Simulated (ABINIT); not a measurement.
# Dielectric function and optical constants of PbI2

Wanted: where PbI2 starts to absorb, how strongly, and its refractive index.

Calculated with ABINIT 10.8.3; DFT, PBE, plane waves with norm-conserving potentials (PseudoDojo 0.4.1), scalar-relativistic, independent-particle linear optical response without local fields.

## Step 1: The structure

Symmetry: P-3m1, No. 164, trigonal system. The conventional cell has a = 4.555 Å, b = 4.555 Å, c = 6.977 Å, α = 90.00°, β = 90.00°, γ = 120.00°. Nearest to Pb lie 6 I at 3.21 Å. I has 3 Pb at 3.21 Å nearest. Farther neighbours and most contacts between anions are not listed.

## Step 2: Ground state, bands and velocity matrix elements

The self-consistent density comes first; it also tells whether there is a gap, which decides the occupations and the need for a Drude term.

This step: DFT, PBE, plane waves with norm-conserving potentials (PseudoDojo 0.4.1), scalar-relativistic, ground state, bands at fixed density and velocity matrix elements (ABINIT 10.8.3).

run.abi reads:

```
# ground state, bands on a dense mesh, and the derivatives d/dk of the wave functions
ndtset 3

ngkpt1 6 6 4
shiftk1 0.0 0.0 0.0
tolvrs1 1.0d-12
nband1 18
prtden1 1

iscf2 -2
getden2 1
ngkpt2 9 9 5
shiftk2 0.0 0.0 0.0
kptopt2 1
nband2 50
nbdbuf2 4
tolwfr2 1.0d-14

optdriver3 8
wfk_task3 "wfk_ddk"
prtevk3 1
getwfk3 2
getden3 1
iscf3 -2
ngkpt3 9 9 5
shiftk3 0.0 0.0 0.0
kptopt3 1
nband3 50

nshiftk 1
occopt 3
tsmear 0.001837
ecut 35.0
nstep 80
iomode 3
chksymbreak 0
chkprim 0
chksymtnons 0
acell 3*1.0 Angstrom
rprim
  4.555000000000 0.000000000000 0.000000000000
  -2.277500000000 3.944745714200 0.000000000000
  0.000000000000 0.000000000000 6.977000000000
natom 3
ntypat 2
znucl 82 53
typat 1 2 2
xred
  0.000000000000 0.000000000000 0.000000000000
  0.666666666700 0.333333333300 0.735000000000
  0.333333333300 0.666666666700 0.265000000000
pseudos "Pb.upf, I.upf"
```

Started as:

```sh
$ mpirun -n 4 abinit run.abi
```

Numbers of over 12 decimals in the logs are rounded to 6 here.

Log:

```text
DATASET    1 : space group P-3 m 1 (#164); Bravais hP (primitive hexag.)
 DATASET    2 : space group P-3 m 1 (#164); Bravais hP (primitive hexag.)
 DATASET    3 : space group P-3 m 1 (#164); Bravais hP (primitive hexag.)
            ngfft          48      48      72
                         0.01389    0.01389    0.04167    0.04167    0.04167    0.04167
                         0.04167    0.08333    0.08333    0.08333    0.02778    0.00694
                         0.04167    0.04167    0.02083    0.04167    0.08333    0.01389
                         0.02963    0.02963    0.01481    0.01481    0.02963    0.00494
                         0.00494    0.01481    0.01481    0.01481    0.01481    0.01481
                         0.01481    0.01481    0.01481    0.02963    0.02963    0.02963
                         0.02963    0.02963    0.02963    0.02963    0.02963    0.02963
                         0.00988    0.00494    0.01481    0.01481    0.01481    0.01481
                         0.01481    0.01481    0.01481    0.01481    0.02963    0.02963
                         0.02963    0.02963    0.02963    0.02963    0.02963    0.02963
                         0.02963    0.02963    0.01481    0.01481    0.02963    0.00494
                         0.00494    0.01481    0.01481    0.01481    0.01481    0.01481
                         0.01481    0.01481    0.01481    0.02963    0.02963    0.02963
                         0.02963    0.02963    0.02963    0.02963    0.02963    0.02963
                         0.00988    0.00494    0.01481    0.01481    0.01481    0.01481
                         0.01481    0.01481    0.01481    0.01481    0.02963    0.02963
[...]
== DATASET  1 ==================================================================
 Real(R)+Recip(G) space primitive vectors, cartesian coordinates (Bohr,Bohr^-1):
 R(1)=  8.6077025  0.0000000  0.0000000  G(1)=  0.1161750  0.0670737  0.0000000
 R(2)= -4.3038513  7.4544890  0.0000000  G(2)=  0.0000000  0.1341474  0.0000000
 R(3)=  0.0000000  0.0000000 13.1846192  G(3)=  0.0000000  0.0000000  0.0758460
 Unit cell volume ucvol=  8.4600459E+02 bohr^3
 Angles (23,13,12)=  9.00000000E+01  9.00000000E+01  1.20000000E+02 degrees
 getcut: wavevector=  0.0000  0.0000  0.0000  ngfft=  48  48  72
     iter   Etot(hartree)      deltaE(h)  residm     vres2
 ETOT  1  -95.748825722414    -9.575E+01 3.668E-01 3.247E+02
 ETOT  2  -96.327275695846    -5.784E-01 1.319E-02 2.719E+01
 ETOT  3  -96.328970026364    -1.694E-03 2.922E-03 1.112E+00
 ETOT  4  -96.329010101064    -4.007E-05 2.147E-03 1.427E-01
 ETOT  5  -96.329013941045    -3.840E-06 7.861E-04 2.999E-02
 ETOT  6  -96.329014739379    -7.983E-07 2.408E-04 2.478E-03
 ETOT  7  -96.329014816867    -7.749E-08 4.066E-04 3.382E-04
 ETOT  8  -96.329014827110    -1.024E-08 1.119E-04 1.359E-05
 ETOT  9  -96.329014827542    -4.314E-10 1.713E-04 2.210E-07
 ETOT 10  -96.329014827551    -9.294E-12 4.129E-05 3.661E-09
 ETOT 11  -96.329014827550     1.094E-12 6.089E-05 1.994E-10
 ETOT 12  -96.329014827553    -2.757E-12 1.409E-05 8.035E-12
 ETOT 13  -96.329014827553     4.263E-14 2.044E-05 2.120E-12
 ETOT 14  -96.329014827550     3.155E-12 4.691E-06 5.907E-14
 At SCF step   14       vres2   =  5.91E-14 < tolvrs=  1.00E-12 =>converged.
 Cartesian components of stress tensor (hartree/bohr^3)
  sigma(1 1)= -6.19518967E-05  sigma(3 2)=  0.00000000E+00
  sigma(2 2)= -6.19518966E-05  sigma(3 1)=  0.00000000E+00
  sigma(3 3)= -6.46385858E-05  sigma(2 1)=  0.00000000E+00
 Mean square residual over all n,k,spin=   10.871E-09; max=  46.913E-07
 Fermi (or HOMO) energy (hartree) =   0.08937   Average Vxc (hartree)=  -0.30261
 Eigenvalues (hartree) for nkpt=  24  k points:
 kpt#   1, nband= 18, wtk=  0.00694, kpt=  0.0000  0.0000  0.0000 (reduced coord)
  -0.54378   -0.54378   -0.54329   -0.54300   -0.54300   -0.40161   -0.37406   -0.20578
   0.00512    0.01016    0.01016    0.01342    0.01342    0.02177    0.13826    0.17140
   2.00000    2.00000    2.00000    2.00000    2.00000    2.00000    2.00000    2.00000
   2.00000    2.00000    2.00000    2.00000    2.00000    2.00000    0.00000    0.00000
kinetic             :  4.08794734717729E+01
hartree             :  2.53591706090591E+01
xc                  : -2.79408775820788E+01
Ewald energy        : -5.60272800698151E+01
psp_core            :  2.74233468312886E+00
local_psp           : -7.07480493749536E+01
non_local_psp       : -1.05937865646624E+01
internal            : -9.63290148275491E+01
'-kT*entropy'       : -5.12492845245232E-13
total_energy        : -9.63290148275496E+01
total_energy_eV     : -2.62124602916728E+03
 Cartesian components of stress tensor (hartree/bohr^3)
  sigma(1 1)= -6.19518967E-05  sigma(3 2)=  0.00000000E+00
  sigma(2 2)= -6.19518966E-05  sigma(3 1)=  0.00000000E+00
  sigma(3 3)= -6.46385858E-05  sigma(2 1)=  0.00000000E+00
-Cartesian components of stress tensor (GPa)         [Pressure=  1.8490E+00 GPa]
== DATASET  2 ==================================================================
 Real(R)+Recip(G) space primitive vectors, cartesian coordinates (Bohr,Bohr^-1):
 R(1)=  8.6077025  0.0000000  0.0000000  G(1)=  0.1161750  0.0670737  0.0000000
 R(2)= -4.3038513  7.4544890  0.0000000  G(2)=  0.0000000  0.1341474  0.0000000
 R(3)=  0.0000000  0.0000000 13.1846192  G(3)=  0.0000000  0.0000000  0.0758460
 Unit cell volume ucvol=  8.4600459E+02 bohr^3
 Angles (23,13,12)=  9.00000000E+01  9.00000000E+01  1.20000000E+02 degrees
 getcut: wavevector=  0.0000  0.0000  0.0000  ngfft=  48  48  72
 Mean square residual over all n,k,spin=   53.470E-16; max=  99.961E-16
 Eigenvalues (hartree) for nkpt=  50  k points:
 kpt#   1, nband= 50, wtk=  0.00247, kpt=  0.0000  0.0000  0.0000 (reduced coord)
  -0.54378   -0.54378   -0.54329   -0.54300   -0.54300   -0.40161   -0.37406   -0.20578
   0.00512    0.01016    0.01016    0.01342    0.01342    0.02177    0.13826    0.17140
   0.17140    0.28351    0.32385    0.33857    0.33967    0.33967    0.36861    0.36861
   0.38248    0.38248    0.43902    0.44349    0.56670    0.59094    0.59094    0.62273
   0.63015    0.63015    0.66513    0.66513    0.68449    0.68646    0.68646    0.74473
   0.82391    0.83155    0.83155    0.89460    0.90066    0.90310    0.90310    0.92548
== DATASET  3 ==================================================================
            ngfft          48      48      72
[...]
0.02963    0.02963    0.02963    0.02963    0.02963    0.02963
                         0.02963    0.02963    0.01481    0.01481    0.02963    0.00494
                         0.00494    0.01481    0.01481    0.01481    0.01481    0.01481
                         0.01481    0.01481    0.01481    0.02963    0.02963    0.02963
                         0.02963    0.02963    0.02963    0.02963    0.02963    0.02963
                         0.00988    0.00494    0.01481    0.01481    0.01481    0.01481
                         0.01481    0.01481    0.01481    0.01481    0.02963    0.02963
                         0.02963    0.02963    0.02963    0.02963    0.02963    0.02963
[shortened to cell, iterations, levels, energies and stress; the echo of variables, forces, comments, warnings and credits are left out]
```

The job ended after 6 min (4 MPI ranks of Intel Xeon at 2.70GHz, shared host; peak memory 0.19 GiB).

This step gave:

```
total energy           : -96.33 Ha
gap on the k-mesh      : 2.291 eV
direct gap on the mesh : 2.291 eV
```

There is a gap, 2.29 eV on this mesh (points off the mesh can give less), so no carriers' term is needed.

## Step 3: Optical response

With the density converged, the vertical transitions are summed over the zone.

This step: DFT, PBE, plane waves with norm-conserving potentials (PseudoDojo 0.4.1), scalar-relativistic, independent-particle linear optical response without local fields (ABINIT 10.8.3).

optic.abi reads:

```
&FILES
 ddkfile_1 = 'runo_DS3_1_EVK.nc',
 ddkfile_2 = 'runo_DS3_2_EVK.nc',
 ddkfile_3 = 'runo_DS3_3_EVK.nc',
 wfkfile = 'runo_DS2_WFK.nc'
/
&PARAMETERS
 broadening = 0.001470,
 domega = 0.0014700,
 maxomega = 0.58799,
 scissor = 0.0,
 tolerance = 0.002,
 nband_sum = 46
/
&COMPUTATIONS
 num_lin_comp = 2,
 lin_comp = 11, 33,
 num_nonlin_comp = 0,
 num_linel_comp = 0,
 num_nonlin2_comp = 0
/
```

Started as:

```sh
$ optic optic.abi
```

Log:

```text

 OPTIC has originally been developed by
 S. Sharma, J. K. Dewhurst and C. Ambrosch-Draxl, Phys. Rev. B 67, 165332 (2003), and
 S. Sharma and C. Ambrosch-Draxl, Physica Scripta T 109 (2004).

 rprimd(bohr)      =   8.60770   0.00000   0.00000
                      -4.30385   7.45449   0.00000
                       0.00000   0.00000  13.18462
 natom             =       3
 nkpt,mband        =      50      50
 ecut              =  35.00000 Ha
 newocc: new Fermi energy is       0.089879 , with nelect=     28.000000, Number of bisection calls: 8
 Fermi level: 2.4457  (eV)

 fermie            =   0.08988 Ha   2.44573 eV
 Scissor shift     =   0.00000 Ha
 Tolerance on closeness to singularities     =   0.00200 Ha
 Smearing factor      =   0.00147 Ha
 Will use the antiresonant approximation (meaning that the antiresonant terms are neglected)
 Will not perform the bands decomposition
 linear coeffs to be calculated :
 11 33
 non-linear coeffs to be calculated :

 electronic part of electro-optic coeffs to be calculated :

 non-linear coeffs (V2) to be calculated :

 linear optic matrix elements will be printed :0
 optic : Call pmat2cart
 No scissor shift to be applied. Returning to main optic routine.
 optic : Call linopt
  linopt            1           1
 calculated the component:           1           1   of dielectric function
  with broadening:         (0.000000,1.46999999999999995E-003)
 and scissors shift:   0.000000
 energy window:   39.466013      eV   1.450349      Ha
  linopt            3           3
 calculated the component:           3           3   of dielectric function
  with broadening:         (0.000000,1.46999999999999995E-003)
 and scissors shift:   0.000000
 energy window:   39.466013      eV   1.450349      Ha
 optic : Call nlinopt
 optic : Call linelop
 optic : Call nonlinopt

================================================================================

 Calculation completed.
-
program: optic
version: 10.8.3
start_datetime:
end_datetime:
overall_cpu_time:           0.5
overall_wall_time:           0.5
mpi_procs: 1
omp_threads: 1
...
```

Elapsed: 1.2 s, on 1 thread; peak memory 0.06 GiB.

This step gave:

```
electronic dielectric constant ε∞, mean over x, y and z (by symmetry where fewer were run) : 7.179
```

The Im ε has structure finer than the step of the table below, so its rows give means over 0.5 eV, whole bins alone (the curve runs from 0.0400 to 15.9 eV). Peaks (eV: height): E ∥ x 3.52: 22.8, 4.04: 22.4, 4.24: 20.8, 7.48: 6.59; E ∥ z 3.80: 15.1, 4.28: 24.0, 4.76: 20.0, 8.28: 6.46.

Sum at mesh points, not converged in k; values under the direct gap are tails of Lorentzian lines. Table of Im ε by photon energy; means over each step:

| photon energy (eV) | E ∥ x | E ∥ z |
| --- | --- | --- |
| 0.5 | 0.0141 | 0.0122 |
| 1.0 | 0.0315 | 0.0272 |
| 1.5 | 0.0582 | 0.0501 |
| 2.0 | 0.111 | 0.123 |
| 2.5 | 0.451 | 0.695 |
| 3.0 | 3.66 | 2.63 |
| 3.5 | 14.8 | 8.02 |
| 4.0 | 18.1 | 15.9 |
| 4.5 | 13.5 | 17.9 |
| 5.0 | 6.04 | 9.33 |
| 5.5 | 3.22 | 3.86 |
| 6.0 | 2.14 | 1.84 |
| 6.5 | 2.10 | 0.728 |
| 7.0 | 1.91 | 1.09 |
| 7.5 | 4.95 | 3.18 |
| 8.0 | 4.10 | 4.53 |
| 8.5 | 2.94 | 4.27 |
| 9.0 | 2.78 | 3.40 |
| 9.5 | 2.34 | 3.28 |
| 10.0 | 2.50 | 2.99 |
| 10.5 | 2.38 | 2.55 |
| 11.0 | 2.39 | 2.16 |
| 11.5 | 1.77 | 1.55 |
| 12.0 | 1.32 | 1.29 |
| 12.5 | 0.911 | 0.794 |
| 13.0 | 0.700 | 0.649 |
| 13.5 | 0.615 | 0.591 |
| 14.0 | 0.579 | 0.518 |
| 14.5 | 0.559 | 0.593 |
| 15.0 | 0.638 | 0.568 |
| 15.5 | 0.738 | 0.561 |

The reflectivity at normal incidence has structure finer than the step of the table below, so its rows give means over 0.5 eV, whole bins alone (the curve runs from 0.0400 to 15.9 eV). Peaks (eV: height): E ∥ x 3.52: 51.0, 4.44: 62.8, 4.80: 63.7, 5.28: 59.5, 5.96: 47.7, 12.04: 47.2, 13.00: 41.1; E ∥ z 4.44: 59.0, 4.96: 68.6, 5.36: 67.4, 5.64: 63.5, 5.80: 62.8, 5.96: 67.5, 6.32: 63.9.

Sum at mesh points, not converged in k. The reflectivity at normal incidence by photon energy; means over each step:

| photon energy (eV) | E ∥ x (%) | E ∥ z (%) |
| --- | --- | --- |
| 0.5 | 21.4 | 20.4 |
| 1.0 | 22.1 | 21.0 |
| 1.5 | 23.3 | 22.1 |
| 2.0 | 25.5 | 24.2 |
| 2.5 | 29.5 | 27.6 |
| 3.0 | 37.0 | 32.3 |
| 3.5 | 44.7 | 38.5 |
| 4.0 | 48.5 | 44.9 |
| 4.5 | 57.4 | 52.9 |
| 5.0 | 53.8 | 61.8 |
| 5.5 | 53.4 | 60.8 |
| 6.0 | 36.1 | 59.0 |
| 6.5 | 17.7 | 30.8 |
| 7.0 | 10.9 | 5.38 |
| 7.5 | 25.7 | 16.9 |
| 8.0 | 34.7 | 24.5 |
| 8.5 | 26.1 | 29.5 |
| 9.0 | 29.0 | 29.1 |
| 9.5 | 26.4 | 29.7 |
| 10.0 | 22.9 | 29.5 |
| 10.5 | 26.4 | 34.2 |
| 11.0 | 30.9 | 38.8 |
| 11.5 | 35.7 | 40.0 |
| 12.0 | 40.9 | 41.9 |
| 12.5 | 41.6 | 45.8 |
| 13.0 | 37.5 | 40.2 |
| 13.5 | 29.8 | 31.8 |
| 14.0 | 24.4 | 26.7 |
| 14.5 | 17.3 | 18.2 |
| 15.0 | 14.5 | 16.9 |
| 15.5 | 15.1 | 17.5 |

The loss function −Im 1/ε at q → 0 has structure finer than the step of the table below, so its rows give means over 0.5 eV, whole bins alone (the curve runs from 0.0400 to 15.9 eV). Peaks (eV: height): E ∥ x 6.32: 0.821, 6.76: 0.549, 13.96: 1.91, 14.56: 2.11, 15.16: 1.73; E ∥ z 6.60: 1.33, 13.68: 1.61, 14.04: 2.10, 14.96: 2.21, 15.36: 1.86, 15.64: 2.24.

Sum at mesh points, not converged in k; values under the direct gap are tails of Lorentzian lines. Table of loss function −Im 1/ε at q → 0 by energy loss; means over each step:

| energy loss (eV) | E ∥ x | E ∥ z |
| --- | --- | --- |
| 0.5 | 2.6e-4 | 2.5e-4 |
| 1.0 | 5.3e-4 | 5.2e-4 |
| 1.5 | 8.5e-4 | 8.4e-4 |
| 2.0 | 0.00129 | 0.00159 |
| 2.5 | 0.00315 | 0.00611 |
| 3.0 | 0.0112 | 0.0143 |
| 3.5 | 0.0360 | 0.0260 |
| 4.0 | 0.0488 | 0.0417 |
| 4.5 | 0.0646 | 0.0565 |
| 5.0 | 0.114 | 0.0709 |
| 5.5 | 0.174 | 0.114 |
| 6.0 | 0.382 | 0.195 |
| 6.5 | 0.470 | 0.910 |
| 7.0 | 0.332 | 0.309 |
| 7.5 | 0.158 | 0.148 |
| 8.0 | 0.235 | 0.203 |
| 8.5 | 0.337 | 0.238 |
| 9.0 | 0.347 | 0.293 |
| 9.5 | 0.416 | 0.297 |
| 10.0 | 0.402 | 0.321 |
| 10.5 | 0.406 | 0.337 |
| 11.0 | 0.376 | 0.338 |
| 11.5 | 0.429 | 0.422 |
| 12.0 | 0.469 | 0.462 |
| 12.5 | 0.631 | 0.613 |
| 13.0 | 0.952 | 0.943 |
| 13.5 | 1.38 | 1.37 |
| 14.0 | 1.65 | 1.79 |
| 14.5 | 1.75 | 1.69 |
| 15.0 | 1.52 | 1.73 |
| 15.5 | 1.31 | 1.78 |

Optical constants at common wavelengths, from n + ik = √ε:

| wavelength (nm) | n x | k x | R (%) x | 1/α x | n z | k z | R (%) z | 1/α z |
| --- | --- | --- | --- | --- | --- | --- | --- | --- |
| 1064 | 2.80 | 0.007 | 22.4 | 12 µm | 2.71 | 0.006 | 21.3 | 14 µm |
| 800 | 2.88 | 0.011 | 23.5 | 6.0 µm | 2.79 | 0.009 | 22.2 | 6.8 µm |
| 633 | 3.01 | 0.017 | 25.2 | 3.0 µm | 2.91 | 0.016 | 23.9 | 3.2 µm |
| 532 | 3.22 | 0.029 | 27.7 | 1.5 µm | 3.05 | 0.068 | 25.6 | 625 nm |
| 405 | 4.15 | 0.409 | 37.8 | 79 nm | 3.76 | 0.246 | 33.8 | 131 nm |
| 308 | 3.75 | 2.973 | 52.4 | 8.2 nm | 4.22 | 2.363 | 48.7 | 10 nm |
| 193 | 1.28 | 0.694 | 9.9 | 22 nm | 0.40 | 0.856 | 40.3 | 18 nm |

Below the direct gap, k and the depth come from the tails of the Lorentzian lines, not from transitions.

## Step 4: What came out

```
electronic dielectric constant ε∞, mean over x, y and z (by symmetry where fewer were run) (independent particles) : 7.18
```

What this shows: At this level (PBE, independent particles) PbI2 has a mean ε∞ = 7.18 and n = 2.75 at 1550 nm (E ∥ x). On the mesh the gap is 2.29 eV and the least direct gap 2.29 eV. The static values by axis are 7.31 (x), 6.92 (z). Excitons and phonon-assisted transitions are missing, and so are local fields; PBE gaps are as a rule too small, which pulls the onset down and ε∞ up, while the missing spin-orbit coupling works the other way with such heavy atoms. Spin-orbit coupling is left out although heavy atoms are present. The sum runs over mesh points 0.18 Å⁻¹ apart with no interpolation, so peaks are partly noise of the mesh and static values carry its error.

[Logs are printed without paths, hosts, clocks, repeated set-up lines and the standing remarks that a program may print on its own settings, such as how far it seeks lower states.]

[Hosts, paths, dates, database ids (printed as entryN), source tags and the programs' standing remarks are cut or masked in the printed files.]
